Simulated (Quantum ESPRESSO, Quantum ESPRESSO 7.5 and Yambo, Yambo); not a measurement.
## Quasiparticle gap of CF (chair-type functionalised monolayer) in Yambo

Aim: the G0W0 gap of CF (chair-type functionalised monolayer) on PBE, step by step.

Calculated with Quantum ESPRESSO 7.5 and Yambo 5.3.0; PBE and many-body steps on it, plane waves.

**Experimental background.**

- Gap 3 eV: optical gap from absorption onset; lower bound for the real band gap; optical absorption spectroscopy; monolayer (highly fluorinated graphene on quartz, XeF2 at 70 C) (“Fluorographene: Two Dimensional Counterpart of Teflon”, 2010, arxiv:1006.3016).

## (1) Starting point

The cell holds 4 atoms: 2 C and 2 F. Cell: a = 2.606 Å, b = 2.606 Å, c = 15.000 Å, α = 90.0°, β = 90.0°, γ = 120.0°. Vacuum lies along c.

The structure was relaxed with PBE. The runs that relaxed it are not among those shown.

## (2) Ground state

This step: Quantum ESPRESSO 7.5; DFT, PBE, plane waves, norm-conserving pseudopotentials.

The ground-state density comes first.

pw.in

```
&control
  calculation = 'scf'
  prefix = 'x'
  outdir = 'o'
  pseudo_dir = 'pseudo'
/
&system
  ibrav = 0
  nat = 4
  ntyp = 2
  ecutwfc = 74.0
  nbnd = 17
  force_symmorphic = .true.
/
&electrons
  conv_thr = 1e-10
  electron_maxstep = 80
  mixing_beta = 0.5
/
ATOMIC_SPECIES
  C 12.011 C.upf
  F 18.998 F.upf
CELL_PARAMETERS angstrom
  2.6063234569 -0.0000000002 0.0000000000
  -1.3031617282 2.2571423242 0.0000000000
  0.0000000000 0.0000000000 15.0000000000
ATOMIC_POSITIONS crystal
  C 0.3333333333 0.6666666667 0.5163895767
  C 0.6666666667 0.3333333333 0.4836104233
  F 0.3333333333 0.6666666667 0.6078486661
  F 0.6666666667 0.3333333333 0.3921513339
K_POINTS automatic
  15 15 1 0 0 0
```

Launch:

```console
> OMP_NUM_THREADS=1 mpirun -n 4 pw.x -nk 4 -in pw.in > pw.out
```

Log:

```text
Program PWSCF v.7.5 starts

     This program is part of the open-source Quantum ESPRESSO suite
     for quantum simulation of materials; please cite
         "P. Giannozzi et al., J. Phys.:Condens. Matter 21 395502 (2009);
         "P. Giannozzi et al., J. Phys.:Condens. Matter 29 465901 (2017);
         "P. Giannozzi et al., J. Chem. Phys. 152 154105 (2020);
     in publications or presentations arising from this work. More details at
     Message from routine setup:
     using ibrav=0 with symmetry is DISCOURAGED, use correct ibrav instead

     G-vector sticks info

     bravais-lattice index     =            0
     lattice parameter (alat)  =       4.9252  a.u.
     unit-cell volume          =     595.4909 (a.u.)^3
     number of atoms/cell      =            4
     number of atomic types    =            2
     number of electrons       =        22.00
     number of Kohn-Sham states=           17
     kinetic-energy cutoff     =      74.0000  Ry
     charge density cutoff     =     296.0000  Ry
     scf convergence threshold =      1.0E-10
     mixing beta               =       0.5000
     number of iterations used =            8  plain     mixing
     Exchange-correlation= PBE
                           (   1   4   3   4   0   0   0)

     celldm(1)=   4.925238  celldm(2)=   0.000000  celldm(3)=   0.000000
     celldm(4)=   0.000000  celldm(5)=   0.000000  celldm(6)=   0.000000

     crystal axes: (cart. coord. in units of alat)
               a(1) = (   1.000000  -0.000000   0.000000 )
               a(2) = (  -0.500000   0.866025   0.000000 )
               a(3) = (   0.000000   0.000000   5.755233 )

     reciprocal axes: (cart. coord. in units 2 pi/alat)
               b(1) = (  1.000000  0.577350 -0.000000 )
               b(2) = (  0.000000  1.154701 -0.000000 )
               b(3) = ( -0.000000 -0.000000  0.173755 )
     Pseudo is Norm-conserving + core correction, Zval =  4.0
     Generated using ONCVPSP code by D. R. Hamann
     Using radial grid of 1248 points,  4 beta functions with:
     Pseudo is Norm-conserving + core correction, Zval =  7.0
     Generated using ONCVPSP code by D. R. Hamann
     Using radial grid of  832 points,  5 beta functions with:
     C                 4.00    12.01100     C ( 1.00)
     F                 7.00    18.99800     F ( 1.00)

     12 Sym. Ops., with inversion, found

   Cartesian axes

     site n.     atom                  positions (alat units)
         1        C      tau(   1) = (   0.0000000   0.5773503   2.9719426  )
         2        C      tau(   2) = (   0.5000000   0.2886751   2.7832909  )
         3        F      tau(   3) = (   0.0000000   0.5773503   3.4983110  )
         4        F      tau(   4) = (   0.5000000   0.2886751   2.2569225  )

     number of k points=    27
                       cart. coord. in units 2pi/alat
        k(    1) = (   0.0000000   0.0000000   0.0000000), wk =   0.0088889
        k(    2) = (   0.0000000   0.0769800   0.0000000), wk =   0.0533333
        k(    3) = (   0.0000000   0.1539601   0.0000000), wk =   0.0533333
        k(    4) = (   0.0000000   0.2309401   0.0000000), wk =   0.0533333
        k(    5) = (   0.0000000   0.3079201   0.0000000), wk =   0.0533333
        k(    6) = (   0.0000000   0.3849002   0.0000000), wk =   0.0533333
        k(    7) = (   0.0000000   0.4618802   0.0000000), wk =   0.0533333
        k(    8) = (   0.0000000   0.5388603   0.0000000), wk =   0.0533333
        k(    9) = (   0.0666667   0.1154701   0.0000000), wk =   0.0533333
        k(   10) = (   0.0666667   0.1924501   0.0000000), wk =   0.1066667
     [... 15 further rows ...]
        k(   26) = (   0.2666667   0.5388603   0.0000000), wk =   0.1066667
        k(   27) = (   0.3333333   0.5773503   0.0000000), wk =   0.0177778

     Dense  grid:    51425 G-vectors     FFT dimensions: (  27,  27, 160)

     Initial potential from superposition of free atoms

     starting charge      21.9999, renormalised to      22.0000
     Starting wfcs are   16 randomized atomic wfcs +    1 random wfcs

     per-process dynamical memory:    45.0 Mb

     Self-consistent Calculation

     iteration #  1     ecut=    74.00 Ry     beta= 0.50

     Threshold (ethr) on eigenvalues was too large:
     Diagonalizing with lowered threshold

     total energy              =    -122.58802597 Ry
     estimated scf accuracy    <       0.19187084 Ry

     iteration #  2     ecut=    74.00 Ry     beta= 0.50

     total energy              =    -122.60274482 Ry
     estimated scf accuracy    <       0.03625382 Ry

     iteration #  3     ecut=    74.00 Ry     beta= 0.50

     total energy              =    -122.60734197 Ry
     estimated scf accuracy    <       0.00747990 Ry

     iteration #  4     ecut=    74.00 Ry     beta= 0.50

     total energy              =    -122.60807763 Ry
     estimated scf accuracy    <       0.00021769 Ry

     iteration #  5     ecut=    74.00 Ry     beta= 0.50

     total energy              =    -122.60809798 Ry
     estimated scf accuracy    <       0.00001795 Ry

     iteration #  6     ecut=    74.00 Ry     beta= 0.50

     total energy              =    -122.60810090 Ry
     estimated scf accuracy    <       0.00000034 Ry

     iteration #  7     ecut=    74.00 Ry     beta= 0.50

     total energy              =    -122.60810099 Ry
     estimated scf accuracy    <       0.00000002 Ry

     iteration #  8     ecut=    74.00 Ry     beta= 0.50

     total energy              =    -122.60810099 Ry
     estimated scf accuracy    <          9.8E-10 Ry

     iteration #  9     ecut=    74.00 Ry     beta= 0.50

     End of self-consistent calculation

          k = 0.0000 0.0000 0.0000 (  6437 PWs)   bands (ev):

   -28.4355 -27.9353 -19.1558 -11.9586  -9.0002  -7.1571  -7.1571  -5.9912
    -5.9912  -2.8990  -2.8990   0.3004   4.4295   4.4868   4.4868   4.8918
     5.9598

          k = 0.0000 0.0770 0.0000 (  6425 PWs)   bands (ev):

   -28.3968 -27.9076 -19.0879 -11.9231  -9.0324  -7.4555  -7.2534  -6.0679
    -6.0069  -3.2040  -3.0067   0.5479   4.4756   4.6118   4.7826   5.0447
     6.0863

          k = 0.0000 0.1540 0.0000 (  6409 PWs)   bands (ev):

   -28.2852 -27.8286 -18.8845 -11.8247  -9.1451  -8.2342  -7.5156  -6.2836
    -6.0556  -3.9083  -3.2682   1.0770   4.5727   4.9680   5.5121   5.5721
     6.4552

          k = 0.0000 0.2309 0.0000 (  6406 PWs)   bands (ev):

     [... further k-points ...]

     highest occupied, lowest unoccupied level (ev):    -2.8990    0.3004

!    total energy              =    -122.60810099 Ry
     estimated scf accuracy    <          6.6E-11 Ry

     The total energy is the sum of the following terms:
     one-electron contribution =    -678.58838291 Ry
     hartree contribution      =     346.16364176 Ry
     xc contribution           =     -30.58155396 Ry
     ewald contribution        =     240.39819411 Ry

     convergence has been achieved in   9 iterations

     XML data file, charge density, pseudopotentials, collected wavefunctions

=------------------------------------------------------------------------------=
   JOB DONE.
=------------------------------------------------------------------------------=
```

The job ended after 14 s (4 MPI ranks of Arm Neoverse V1, shared host; peak memory 0.34 GiB; 55 s of CPU time).

Numbers from this step:

| Item | Value |
| --- | --- |
| total energy | -1668.1682 eV |
| gap | 3.199 eV |
| k of the valence top | 0, 0, 0 |
| k of the conduction bottom | 0, 0, 0 |
| least direct gap | 3.199 eV |

The gap is direct, at Γ.

## (3) Bands along the symmetry lines

Levels along a band path, at the cheap level, show where the edges lie and whether the meshes to come will hold them.

pw.in

```
&control
  calculation = 'bands'
  prefix = 'x'
  outdir = 'o'
  pseudo_dir = 'pseudo'
/
&system
  ibrav = 0
  nat = 4
  ntyp = 2
  ecutwfc = 74.0
  nbnd = 17
  force_symmorphic = .true.
/
&electrons
  conv_thr = 1e-9
  electron_maxstep = 80
  diago_full_acc = .true.
  diago_thr_init = 5e-6
/
ATOMIC_SPECIES
  C 12.011 C.upf
  F 18.998 F.upf
CELL_PARAMETERS angstrom
  2.6063234569 -0.0000000002 0.0000000000
  -1.3031617282 2.2571423242 0.0000000000
  0.0000000000 0.0000000000 15.0000000000
ATOMIC_POSITIONS crystal
  C 0.3333333333 0.6666666667 0.5163895767
  C 0.6666666667 0.3333333333 0.4836104233
  F 0.3333333333 0.6666666667 0.6078486661
  F 0.6666666667 0.3333333333 0.3921513339
K_POINTS crystal
  25
  0.00000000 0.00000000 0.00000000 1
  0.06250000 0.00000000 0.00000000 1
  0.12500000 0.00000000 0.00000000 1
  0.18750000 0.00000000 0.00000000 1
  0.25000000 0.00000000 0.00000000 1
  0.31250000 0.00000000 0.00000000 1
  0.37500000 0.00000000 0.00000000 1
  0.43750000 0.00000000 0.00000000 1
  0.50000000 0.00000000 0.00000000 1
  0.47916667 0.04166667 0.00000000 1
  0.45833333 0.08333333 0.00000000 1
  0.43750000 0.12500000 0.00000000 1
  0.41666666 0.16666666 0.00000000 1
  0.39583333 0.20833333 0.00000000 1
  0.37500000 0.25000000 0.00000000 1
  0.35416666 0.29166666 0.00000000 1
  0.33333333 0.33333333 0.00000000 1
  0.29166666 0.29166666 0.00000000 1
  0.25000000 0.25000000 0.00000000 1
  0.20833333 0.20833333 0.00000000 1
  0.16666666 0.16666666 0.00000000 1
  0.12500000 0.12500000 0.00000000 1
  0.08333333 0.08333333 0.00000000 1
  0.04166667 0.04166667 0.00000000 1
  0.00000000 0.00000000 0.00000000 1
```

Log:

```text
[banner, memory and clock lines left out]
Program PWSCF v.7.5 starts

     Atomic positions and unit cell read from directory:
     o/x.save/

     Message from routine setup:
     using ibrav=0 with symmetry is DISCOURAGED, use correct ibrav instead

     G-vector sticks info

     bravais-lattice index     =            0
     lattice parameter (alat)  =       4.9252  a.u.
     unit-cell volume          =     595.4909 (a.u.)^3
     number of atoms/cell      =            4
     number of atomic types    =            2
     number of electrons       =        22.00
     number of Kohn-Sham states=           17
     kinetic-energy cutoff     =      74.0000  Ry
     charge density cutoff     =     296.0000  Ry
     Exchange-correlation= PBE
                           (   1   4   3   4   0   0   0)

     celldm(1)=   4.925238  celldm(2)=   0.000000  celldm(3)=   0.000000
     celldm(4)=   0.000000  celldm(5)=   0.000000  celldm(6)=   0.000000

     crystal axes: (cart. coord. in units of alat)
               a(1) = (   1.000000  -0.000000   0.000000 )
               a(2) = (  -0.500000   0.866025   0.000000 )
               a(3) = (   0.000000   0.000000   5.755233 )

     reciprocal axes: (cart. coord. in units 2 pi/alat)
               b(1) = (  1.000000  0.577350 -0.000000 )
               b(2) = (  0.000000  1.154701 -0.000000 )
               b(3) = ( -0.000000 -0.000000  0.173755 )
     Pseudo is Norm-conserving + core correction, Zval =  4.0
     Generated using ONCVPSP code by D. R. Hamann
     Using radial grid of 1248 points,  4 beta functions with:
     Pseudo is Norm-conserving + core correction, Zval =  7.0
     Generated using ONCVPSP code by D. R. Hamann
     Using radial grid of  832 points,  5 beta functions with:
     C                 4.00    12.01100     C ( 1.00)
     F                 7.00    18.99800     F ( 1.00)

     12 Sym. Ops., with inversion, found

   Cartesian axes

     site n.     atom                  positions (alat units)
         1        C      tau(   1) = (   0.0000000   0.5773503   2.9719426  )
         2        C      tau(   2) = (   0.5000000   0.2886751   2.7832909  )
         3        F      tau(   3) = (   0.0000000   0.5773503   3.4983110  )
         4        F      tau(   4) = (   0.5000000   0.2886751   2.2569225  )

     number of k points=    25
                       cart. coord. in units 2pi/alat
        k(    1) = (   0.0000000   0.0000000   0.0000000), wk =   0.0800000
        k(    2) = (   0.0625000   0.0360844   0.0000000), wk =   0.0800000
        k(    3) = (   0.1250000   0.0721688   0.0000000), wk =   0.0800000
[...]
[... 13 further rows ...]
        k(   24) = (   0.0416667   0.0721688   0.0000000), wk =   0.0800000
        k(   25) = (   0.0000000   0.0000000   0.0000000), wk =   0.0800000

     Dense  grid:    51425 G-vectors     FFT dimensions: (  27,  27, 160)

     The potential is recalculated from file :
     o/x.save/charge-density

     Starting wfcs are   16 randomized atomic wfcs +    1 random wfcs

     Band Structure Calculation

     End of band structure calculation

          k = 0.0000 0.0000 0.0000 (  6437 PWs)   bands (ev):

   -28.4356 -27.9353 -19.1558 -11.9587  -9.0002  -7.1572  -7.1572  -5.9912
    -5.9912  -2.8990  -2.8990   0.3004   4.4295   4.4869   4.4869   4.8918
     5.9599

          k = 0.0625 0.0361 0.0000 (  6421 PWs)   bands (ev):

   -28.4015 -27.9110 -19.0961 -11.9274  -9.0284  -7.4205  -7.2420  -6.0587
[...]
6.0711

          k = 0.1250 0.0722 0.0000 (  6409 PWs)   bands (ev):

[...]
6.3967

[...]
k = 0.0417 0.0722 0.0000 (  6429 PWs)   bands (ev):

[...]
6.1079

          k = 0.0000 0.0000 0.0000 (  6437 PWs)   bands (ev):

   -28.4356 -27.9353 -19.1558 -11.9587  -9.0002  -7.1572  -7.1572  -5.9912
    -5.9912  -2.8990  -2.8990   0.3004   4.4295   4.4869   4.4869   4.8918
     5.9598

     XML data file, pseudopotentials, collected wavefunctions
```

It took 5.2 s on 4 MPI ranks; peak memory 0.27 GiB; 20 s of CPU time.

Numbers from this step:

| Item | Value |
| --- | --- |
| gap | 3.199 eV |
| k of the valence top | 0, 0, 0 |
| k of the conduction bottom | 0, 0, 0 |
| least direct gap | 3.199 eV |

The gap is 3.199 eV, as in the run before at this level.

The electronic bands at the labelled points (eV, zero at the top of the highest filled band):

```
  point  band 8  band 9  band 10  band 11  band 12  band 13  band 14  band 15
      Γ   -3.09   -3.09     0.00     0.00     3.20     7.33     7.39     7.39
halfway   -3.92   -3.31    -2.44    -0.89     4.83     7.78     9.05     9.74
      M   -4.58   -4.03    -3.55    -1.41     5.46     8.73     8.98    12.68
halfway   -4.76   -3.86    -3.67    -2.16     7.38     9.14     9.53    11.82
      K   -4.99   -3.63    -3.63    -2.95     8.92     8.92    11.01    12.42
halfway   -3.83   -3.81    -2.47    -1.50     5.65     8.79     9.65     9.71
      Γ   -3.09   -3.09     0.00     0.00     3.20     7.33     7.39     7.39
```

## (4) Empty states on the mesh, 9×9×1 mesh, 128 bands

The sums over transitions need many empty states on a uniform mesh; this step solves for them.

pw.in

```
&control
  calculation = 'nscf'
  prefix = 'x'
  outdir = 'o'
  pseudo_dir = 'pseudo'
/
&system
  ibrav = 0
  nat = 4
  ntyp = 2
  ecutwfc = 74.0
  nbnd = 128
  force_symmorphic = .true.
/
&electrons
  conv_thr = 1e-9
  electron_maxstep = 80
  diago_full_acc = .true.
  diago_thr_init = 5e-6
/
ATOMIC_SPECIES
  C 12.011 C.upf
  F 18.998 F.upf
CELL_PARAMETERS angstrom
  2.6063234569 -0.0000000002 0.0000000000
  -1.3031617282 2.2571423242 0.0000000000
  0.0000000000 0.0000000000 15.0000000000
ATOMIC_POSITIONS crystal
  C 0.3333333333 0.6666666667 0.5163895767
  C 0.6666666667 0.3333333333 0.4836104233
  F 0.3333333333 0.6666666667 0.6078486661
  F 0.6666666667 0.3333333333 0.3921513339
K_POINTS automatic
  9 9 1 0 0 0
```

Log:

```text
[banner, memory and clock lines left out]
Program PWSCF v.7.5 starts

     Atomic positions and unit cell read from directory:
     o/x.save/

     Message from routine setup:
     using ibrav=0 with symmetry is DISCOURAGED, use correct ibrav instead

     G-vector sticks info

     bravais-lattice index     =            0
     lattice parameter (alat)  =       4.9252  a.u.
     unit-cell volume          =     595.4909 (a.u.)^3
     number of atoms/cell      =            4
     number of atomic types    =            2
     number of electrons       =        22.00
     number of Kohn-Sham states=          128
     kinetic-energy cutoff     =      74.0000  Ry
     charge density cutoff     =     296.0000  Ry
     Exchange-correlation= PBE
                           (   1   4   3   4   0   0   0)

     celldm(1)=   4.925238  celldm(2)=   0.000000  celldm(3)=   0.000000
     celldm(4)=   0.000000  celldm(5)=   0.000000  celldm(6)=   0.000000

     crystal axes: (cart. coord. in units of alat)
               a(1) = (   1.000000  -0.000000   0.000000 )
               a(2) = (  -0.500000   0.866025   0.000000 )
               a(3) = (   0.000000   0.000000   5.755233 )

     reciprocal axes: (cart. coord. in units 2 pi/alat)
               b(1) = (  1.000000  0.577350 -0.000000 )
               b(2) = (  0.000000  1.154701 -0.000000 )
               b(3) = ( -0.000000 -0.000000  0.173755 )
     Pseudo is Norm-conserving + core correction, Zval =  4.0
     Generated using ONCVPSP code by D. R. Hamann
     Using radial grid of 1248 points,  4 beta functions with:
     Pseudo is Norm-conserving + core correction, Zval =  7.0
     Generated using ONCVPSP code by D. R. Hamann
     Using radial grid of  832 points,  5 beta functions with:
     C                 4.00    12.01100     C ( 1.00)
     F                 7.00    18.99800     F ( 1.00)

     12 Sym. Ops., with inversion, found

   Cartesian axes

     site n.     atom                  positions (alat units)
         1        C      tau(   1) = (   0.0000000   0.5773503   2.9719426  )
         2        C      tau(   2) = (   0.5000000   0.2886751   2.7832909  )
         3        F      tau(   3) = (   0.0000000   0.5773503   3.4983110  )
         4        F      tau(   4) = (   0.5000000   0.2886751   2.2569225  )

     number of k points=    12
                       cart. coord. in units 2pi/alat
        k(    1) = (   0.0000000   0.0000000   0.0000000), wk =   0.0246914
        k(    2) = (   0.0000000   0.1283001   0.0000000), wk =   0.1481481
        k(    3) = (   0.0000000   0.2566001   0.0000000), wk =   0.1481481
[...]
k(   11) = (   0.2222222   0.5132002   0.0000000), wk =   0.2962963
        k(   12) = (   0.3333333   0.5773503   0.0000000), wk =   0.0493827

     Dense  grid:    51425 G-vectors     FFT dimensions: (  27,  27, 160)

     The potential is recalculated from file :
     o/x.save/charge-density

     Starting wfcs are   16 randomized atomic wfcs +  112 random wfcs

     Band Structure Calculation

     End of band structure calculation

          k = 0.0000 0.0000 0.0000 (  6437 PWs)   bands (ev):

   -28.4356 -27.9353 -19.1558 -11.9587  -9.0002  -7.1572  -7.1572  -5.9912
    -5.9912  -2.8990  -2.8990   0.3004   4.4295   4.4869   4.4869   4.8918
     5.9598   7.5640   8.7883   9.4543  11.1383  11.8398  12.2513  14.7651
[...]
[... 4 further rows ...]
[...]
k = 0.0000 0.1283 0.0000 (  6411 PWs)   bands (ev):

[...]
[... 4 further rows ...]
[...]
k = 0.0000 0.2566 0.0000 (  6400 PWs)   bands (ev):

[...]
[... 4 further rows ...]
    62.5071  62.6569  63.6038  64.0213  64.2170  65.0935  65.3724  65.9436
    66.4897  66.7125  66.9255  68.0569  68.1833  68.6449  69.0780  69.0809

          k = 0.0000 0.3849 0.0000 (  6394 PWs)   bands (ev):

     [... further k-points ...]

     highest occupied, lowest unoccupied level (ev):    -2.8990    0.3004

     XML data file, pseudopotentials, collected wavefunctions
```

The job ended after 21 s (4 MPI ranks; peak memory 0.49 GiB; 84 s of CPU time).

This step gave:

```yaml
gap: 3.199 eV
k_of_the_valence_top: 0, 0, 0
k_of_the_conduction_bottom: 0, 0, 0
least_direct_gap: 3.199 eV
k_points_computed: 12
lowest_point_of_the_top_converged_band_above_the_valence_top: 70.2707 eV
```

On this mesh the gap is 3.199 eV.

(Part 1 of 2 ends here.)

[Paths, hosts, dates, memory and timing lines, banners, echoed tables and standing remarks are left out of the program output.]

[Logs are printed without paths, hosts, clocks, repeated set-up lines and the standing remarks that a program may print on its own settings, such as how far it seeks lower states.]

[Runs of the session that timed out or met a known fault of the program may be left out.]

[Hosts, paths, dates, database ids (printed as entryN), source tags and the programs' standing remarks are cut or masked in the printed files.]
